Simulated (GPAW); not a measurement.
# Dielectric function and optical constants of PbO2 (Plattnerite), part 2 of 2

Aim: the dielectric function of PbO2 (Plattnerite), and the optical constants that follow from it.

GPAW 26.7.0; DFT, PBE, plane-wave PAW (GPAW data sets), scalar-relativistic, RPA, optical limit.

So far. Step 2 (Ground state): There are states at the Fermi level within the smearing, so the occupations stay smeared and the carriers get a Drude term.

### Step 4. Dielectric function, RPA

Transitions between filled and empty bands, summed over the zone, give the optical response, so mesh, band count and broadening shape it.

The induced potential is part of this response.

This step: DFT, PBE, plane-wave PAW (GPAW data sets), scalar-relativistic, RPA, optical limit (GPAW 26.7.0).

df.py

```python
from gpaw.response.df import DielectricFunction

df = DielectricFunction('full.gpw', frequencies={'type': 'nonlinear', 'domega0': 0.03, 'omega2': 8},
                        ecut=80,
                        eta=0.1,
                        nbands=60,
                        rate=0.1,
                        txt='df.txt')
for direction in ['x', 'z']:
    df.get_dielectric_function(xc='RPA', direction=direction, filename=f'df_{direction}.csv')
```

Launch:

```bash
> OMP_NUM_THREADS=1 python df.py
```

Output:

```text
Using integrator: PointIntegrator
NonLinearFrequencyDescriptor(from 0.000 to 49.845 eV, 465 points)
Nonperiodic BCs:  [False False False]
Using integrator: PointIntegrator
NonLinearFrequencyDescriptor(from 0.000 to 49.845 eV, 465 points)
Nonperiodic BCs:  [False False False]
Using integrator: PointIntegrator

Calculating chi0 body with:
    Ground state adapter containing:
    Number of spins: 1
    Number of kpoints: 640
    Number of irreducible kpoints: 126
    Number of completely occupied states: 22
    Number of partially occupied states: 27

    Linear response parametrization:
    q_c: [0.0, 0.0, 0.0]
    Number of frequency points: 465
    Planewave cutoff: 80.0
    Number of bands: 60
    Number of planewaves: 145
    Broadening (eta): 0.1

Integrating chi0 body.

Symmetries of q_c:
    Direct symmetries (Uq -> q): 8
    Indirect symmetries (TUq -> q): 0
In total 8 allowed symmetries.

126 groups of equivalent kpoints. 80.3125% reduction.

Integral kind: spectral function

Calculating chi0 optical extensions with:
    Ground state adapter containing:
    Number of spins: 1
    Number of kpoints: 640
    Number of irreducible kpoints: 126
    Number of completely occupied states: 22
    Number of partially occupied states: 27

    Linear response parametrization:
    Number of frequency points: 465
    Planewave cutoff: 80.0
    Number of bands: 60
    Number of planewaves: 145
    Broadening (eta): 0.1
Integrating chi0 head and wings.

Symmetries of q_c:
    Direct symmetries (Uq -> q): 8
    Indirect symmetries (TUq -> q): 0
In total 8 allowed symmetries.

126 groups of equivalent kpoints. 80.3125% reduction.

Integral kind: spectral function wings

Calculating drude chi0 with:
    Number of frequency points:465
    Plasma frequency decay rate: 0.1 eV

    Ground state adapter containing:
    Number of spins: 1
    Number of kpoints: 640
    Number of irreducible kpoints: 126
    Number of completely occupied states: 22
    Number of partially occupied states: 27

Symmetries of q_c:
    Direct symmetries (Uq -> q): 8
    Indirect symmetries (TUq -> q): 0
In total 8 allowed symmetries.

126 groups of equivalent kpoints. 80.3125% reduction.

Integral kind: intraband
Plasma frequency:
[[0.74-0.j 0.  +0.j 0.  +0.j]
 [0.  +0.j 0.74-0.j 0.  +0.j]
 [0.  +0.j 0.  +0.j 1.61+0.j]]
```

It took 76 s on 1 thread of Arm Neoverse V1, shared host; peak memory 0.69 GiB.

Some rows of df_x.csv (energy; Re and Im without local fields; Re and Im with them):

```text
0.000000, 66.484657, -0.000000, 66.234371, -0.000000
0.555532, 7.654897, 2.590859, 7.309842, 2.531830
1.143969, 5.872879, 3.410974, 5.595568, 3.315441
1.768324, 5.740599, 2.928652, 5.573098, 2.835793
2.431988, 4.912600, 3.185207, 4.730664, 3.202423
3.138794, 6.016140, 3.222241, 5.747684, 3.178419
3.893091, 6.032509, 5.681076, 5.853450, 5.295631
4.699832, 1.512676, 5.704658, 1.725065, 5.504556
5.564682, 2.182986, 3.029060, 2.239452, 2.865396
6.494155, 2.281405, 2.806304, 2.315042, 2.710128
7.495775, 2.907864, 3.492594, 3.085597, 3.454588
8.578281, 1.042832, 3.589086, 0.814295, 3.578317
9.751884, 1.195673, 2.330110, 0.950785, 2.269506
11.028587, 1.076023, 1.981021, 0.839577, 1.893313
12.422601, 2.130362, 2.447128, 1.678639, 1.986054
13.950874, 0.022462, 2.751065, 0.120005, 2.417026
15.633783, 0.028451, 1.728606, 0.004628, 1.560433
17.496047, 0.050105, 1.197951, 0.263708, 1.044435
19.567954, 0.295260, 0.786635, 0.404105, 0.737167
21.887015, 0.420292, 1.054239, 0.591354, 0.904947
24.500258, 0.435370, 0.755151, 0.493441, 0.621680
```

The Im ε has structure finer than the step of the table below, so its rows give means over 0.5 eV, whole bins alone (the curve runs from 0.305 to 24.8 eV). Peaks (eV: height): E ∥ x 0.85: 4.72, 1.95: 3.25, 4.24: 6.21, 7.85: 4.76, 13.77: 2.73; E ∥ z 0.94: 3.49, 1.59: 3.97, 2.17: 4.41, 3.06: 4.42, 4.24: 5.22, 5.47: 5.61, 7.61: 9.93.

Sum at mesh points, not converged in k. Im ε against photon energy; means over each step:

```csv
photon energy (eV),E ∥ x,E ∥ z
1.0,3.73,2.73
1.5,2.74,3.36
2.0,2.93,3.48
2.5,2.59,3.27
3.0,2.60,4.07
3.5,3.43,3.91
4.0,5.55,4.69
4.5,5.78,4.80
5.0,3.76,4.08
5.5,2.84,4.58
6.0,2.68,3.63
6.5,2.63,4.36
7.0,3.03,6.91
7.5,3.58,9.23
8.0,4.28,5.50
8.5,3.55,4.90
9.0,2.77,3.50
9.5,2.13,2.31
10.0,2.22,1.94
10.5,2.11,1.57
11.0,1.94,1.82
11.5,1.78,2.21
12.0,1.83,2.38
12.5,2.07,2.33
13.0,2.42,1.70
13.5,2.53,1.50
14.0,2.35,1.73
14.5,2.00,1.63
15.0,1.84,1.51
15.5,1.72,1.64
16.0,1.44,1.56
16.5,1.49,1.63
17.0,1.14,1.26
17.5,1.03,1.12
18.0,0.943,0.967
18.5,0.951,0.837
19.0,0.875,0.774
19.5,0.771,0.567
20.0,0.781,0.552
20.5,0.695,0.577
21.0,0.672,0.619
21.5,0.808,0.674
22.0,0.861,0.726
22.5,0.806,0.740
23.0,0.889,0.744
23.5,0.815,0.647
24.0,0.684,0.549
24.5,0.631,0.573
```

Values under 1 per cm are given as 1; sum at mesh points, not converged in k. Absorption coefficient against photon energy:

```csv
photon energy (eV),E ∥ x (1/cm),E ∥ z (1/cm)
0.5,22098,91383
1.0,71374,59947
1.5,90529,86457
2.0,1.4e5,1.3e5
2.5,1.7e5,1.5e5
3.0,1.6e5,2.5e5
3.5,2.2e5,2.6e5
4.0,4.5e5,3.7e5
4.5,6.3e5,5.1e5
5.0,5.5e5,4.4e5
5.5,4.6e5,7.1e5
6.0,4.8e5,5.3e5
6.5,5.2e5,5.5e5
7.0,6.0e5,8.7e5
7.5,6.7e5,1.5e6
8.0,1.1e6,1.5e6
8.5,1.0e6,1.5e6
9.0,1.1e6,1.6e6
9.5,7.8e5,1.2e6
10.0,8.7e5,1.1e6
10.5,8.9e5,8.9e5
11.0,8.8e5,8.9e5
11.5,8.3e5,1.1e6
12.0,9.1e5,1.2e6
12.5,9.7e5,1.5e6
13.0,1.2e6,1.3e6
13.5,1.3e6,1.0e6
14.0,1.5e6,1.2e6
14.5,1.4e6,1.2e6
15.0,1.3e6,1.2e6
15.5,1.5e6,1.3e6
16.0,1.3e6,1.3e6
16.5,1.5e6,1.5e6
17.0,1.3e6,1.5e6
17.5,1.1e6,1.4e6
18.0,1.1e6,1.3e6
18.5,1.1e6,1.1e6
19.0,1.1e6,1.2e6
19.5,9.5e5,9.5e5
20.0,9.9e5,7.9e5
20.5,9.1e5,8.0e5
21.0,7.9e5,8.5e5
21.5,9.7e5,8.3e5
22.0,1.1e6,9.6e5
22.5,1.0e6,9.8e5
23.0,1.2e6,1.1e6
23.5,1.2e6,1.1e6
24.0,1.1e6,8.4e5
24.5,9.6e5,8.8e5
```

The reflectivity at normal incidence has structure finer than the step of the table below, so its rows give means over 1 eV, whole bins alone (the curve runs from 0.305 to 24.8 eV). Peaks (eV: height): E ∥ x 0.8: 26.6, 4.7: 27.5, 8.0: 24.4, 9.0: 23.5, 14.0: 20.6, 15.5: 19.4, 16.6: 19.1; E ∥ z 5.5: 25.8, 7.8: 46.9, 9.0: 43.5, 12.6: 25.2, 17.0: 23.9, 19.0: 19.0.

Sum at mesh points, not converged in k. The reflectivity at normal incidence by photon energy; means over each step:

```csv
photon energy (eV),E ∥ x (%),E ∥ z (%)
1,22.2,20.7
2,19.6,22.2
3,19.0,22.2
4,25.7,23.7
5,21.0,22.0
6,14.4,19.9
7,15.4,29.7
8,21.9,39.1
9,19.6,38.4
10,13.6,25.9
11,12.0,13.4
12,10.00,18.1
13,14.1,19.9
14,18.2,14.7
15,17.0,14.4
16,16.4,16.2
17,16.5,20.4
18,11.6,18.7
19,10.2,16.3
20,7.56,8.84
21,5.04,5.60
22,6.06,6.05
23,7.05,7.54
24,7.29,6.33
```

The loss function −Im 1/ε at q → 0 has structure finer than the step of the table below, so its rows give means over 0.5 eV, whole bins alone (the curve runs from 0.305 to 24.8 eV). Peaks (eV: height): E ∥ x 9.35: 0.452, 17.28: 1.03, 18.05: 1.06, 19.45: 1.11, 23.89: 1.11; E ∥ z 0.56: 0.258, 10.52: 0.664, 18.39: 1.34, 19.45: 1.72, 23.89: 1.23.

Sum at mesh points, not converged in k. Loss function −Im 1/ε at q → 0 against energy loss; means over each step:

```csv
energy loss (eV),E ∥ x,E ∥ z
1.0,0.0717,0.0646
1.5,0.0674,0.0653
2.0,0.0780,0.0615
2.5,0.0853,0.0728
3.0,0.0641,0.0802
3.5,0.0710,0.0826
4.0,0.0941,0.0970
4.5,0.145,0.124
5.0,0.238,0.123
5.5,0.240,0.148
6.0,0.208,0.123
6.5,0.205,0.103
7.0,0.176,0.0926
7.5,0.169,0.102
8.0,0.214,0.174
8.5,0.265,0.195
9.0,0.367,0.232
9.5,0.406,0.376
10.0,0.384,0.488
10.5,0.401,0.619
11.0,0.427,0.487
11.5,0.416,0.417
12.0,0.386,0.396
12.5,0.321,0.431
13.0,0.334,0.589
13.5,0.355,0.637
14.0,0.422,0.564
14.5,0.497,0.603
15.0,0.530,0.641
15.5,0.583,0.587
16.0,0.685,0.634
16.5,0.668,0.611
17.0,0.882,0.785
17.5,0.933,0.893
18.0,1.01,1.03
18.5,0.932,1.18
19.0,1.03,1.31
19.5,1.05,1.62
20.0,0.987,1.37
20.5,1.02,1.12
21.0,0.811,1.01
21.5,0.747,0.880
22.0,0.818,0.940
22.5,0.812,0.941
23.0,0.860,1.03
23.5,0.969,1.18
24.0,1.09,1.13
24.5,0.993,0.987
```

The Im ε, E ∥ x has structure finer than the step of the table below, so its rows give means over 1 eV, whole bins alone (the curve runs from 0.305 to 24.8 eV). Peaks (eV: height): without local fields 0.8: 4.83, 1.9: 3.33, 4.2: 6.70, 7.8: 4.35, 13.8: 3.17; with local fields 0.8: 4.72, 1.9: 3.25, 4.2: 6.21, 7.8: 4.76, 13.8: 2.73.

Sum at mesh points, not converged in k. Im ε, E ∥ x against photon energy; means over each step:

```csv
photon energy (eV),without local fields,with local fields
1,3.28,3.17
2,3.04,2.97
3,2.63,2.57
4,5.62,5.25
5,4.12,3.98
6,2.84,2.74
7,3.02,2.93
8,3.77,4.02
9,2.77,2.78
10,2.27,2.20
11,2.06,1.94
12,2.06,1.82
13,2.91,2.40
14,2.73,2.35
15,2.11,1.85
16,1.84,1.51
17,1.35,1.18
18,1.10,0.967
19,0.919,0.880
20,0.791,0.762
21,0.763,0.698
22,0.956,0.833
23,0.926,0.859
24,0.738,0.699
```

At chosen wavelengths:

```csv
wavelength (nm),n x,k x,R (%) x,1/α x,n z,k z,R (%) z,1/α z
1550,2.91,0.726,26.5,170 nm,2.39,0.521,18.8,237 nm
1064,2.45,0.663,20.6,128 nm,2.66,0.454,21.7,186 nm
800,2.47,0.620,20.5,103 nm,2.70,0.684,23.7,93 nm
633,2.43,0.667,20.4,76 nm,2.76,0.615,23.9,82 nm
532,2.38,0.662,19.7,64 nm,2.42,0.724,20.8,58 nm
450,2.34,0.412,17.4,87 nm,2.62,0.745,23.2,48 nm
365,2.48,0.584,20.3,50 nm,2.42,0.680,20.4,43 nm
```

A polished face would reflect 21 % of daylight and look grey (CIE x = 0.322, y = 0.332 under D65).

### Step 5. Summary of results

In words: At this level (PBE, RPA) PbO2 is a metal. The mesh is too coarse to trust the carriers' weight, the reflectivity or the colour to better than tens of per cent. A polished face would reflect 21 % of daylight and look grey (CIE x = 0.322, y = 0.332 under D65). The carriers' damping of 0.1 eV is typed, not computed; it shapes the response at the lowest energies. Spin-orbit coupling is left out although heavy atoms are present. The curves end at 25 eV, about where the summed bands run out. In this version of GPAW the matrix elements of the optical limit are incomplete, which can lower ε − 1 by up to a tenth where first-row anions or d states rule, and shift it by more in d metals. GPAW's carrier term has the form −ωp²/(ω + i·rate)², which damps like twice the rate and fails at low energy, so the curves leave the lowest energies out. The sum runs over mesh points 0.19 Å⁻¹ apart with no interpolation, so peaks are partly noise of the mesh, and the Drude plasma energy, a sum over the Fermi surface, isn't converged.

[Machine, clock and banner lines and Python warnings are left out of the logs.]

[Logs are printed without paths, hosts, clocks, repeated set-up lines and the standing remarks that a program may print on its own settings, such as how far it seeks lower states.]

[Hosts, paths, dates, database ids (printed as entryN), source tags and the programs' standing remarks are cut or masked in the printed files.]
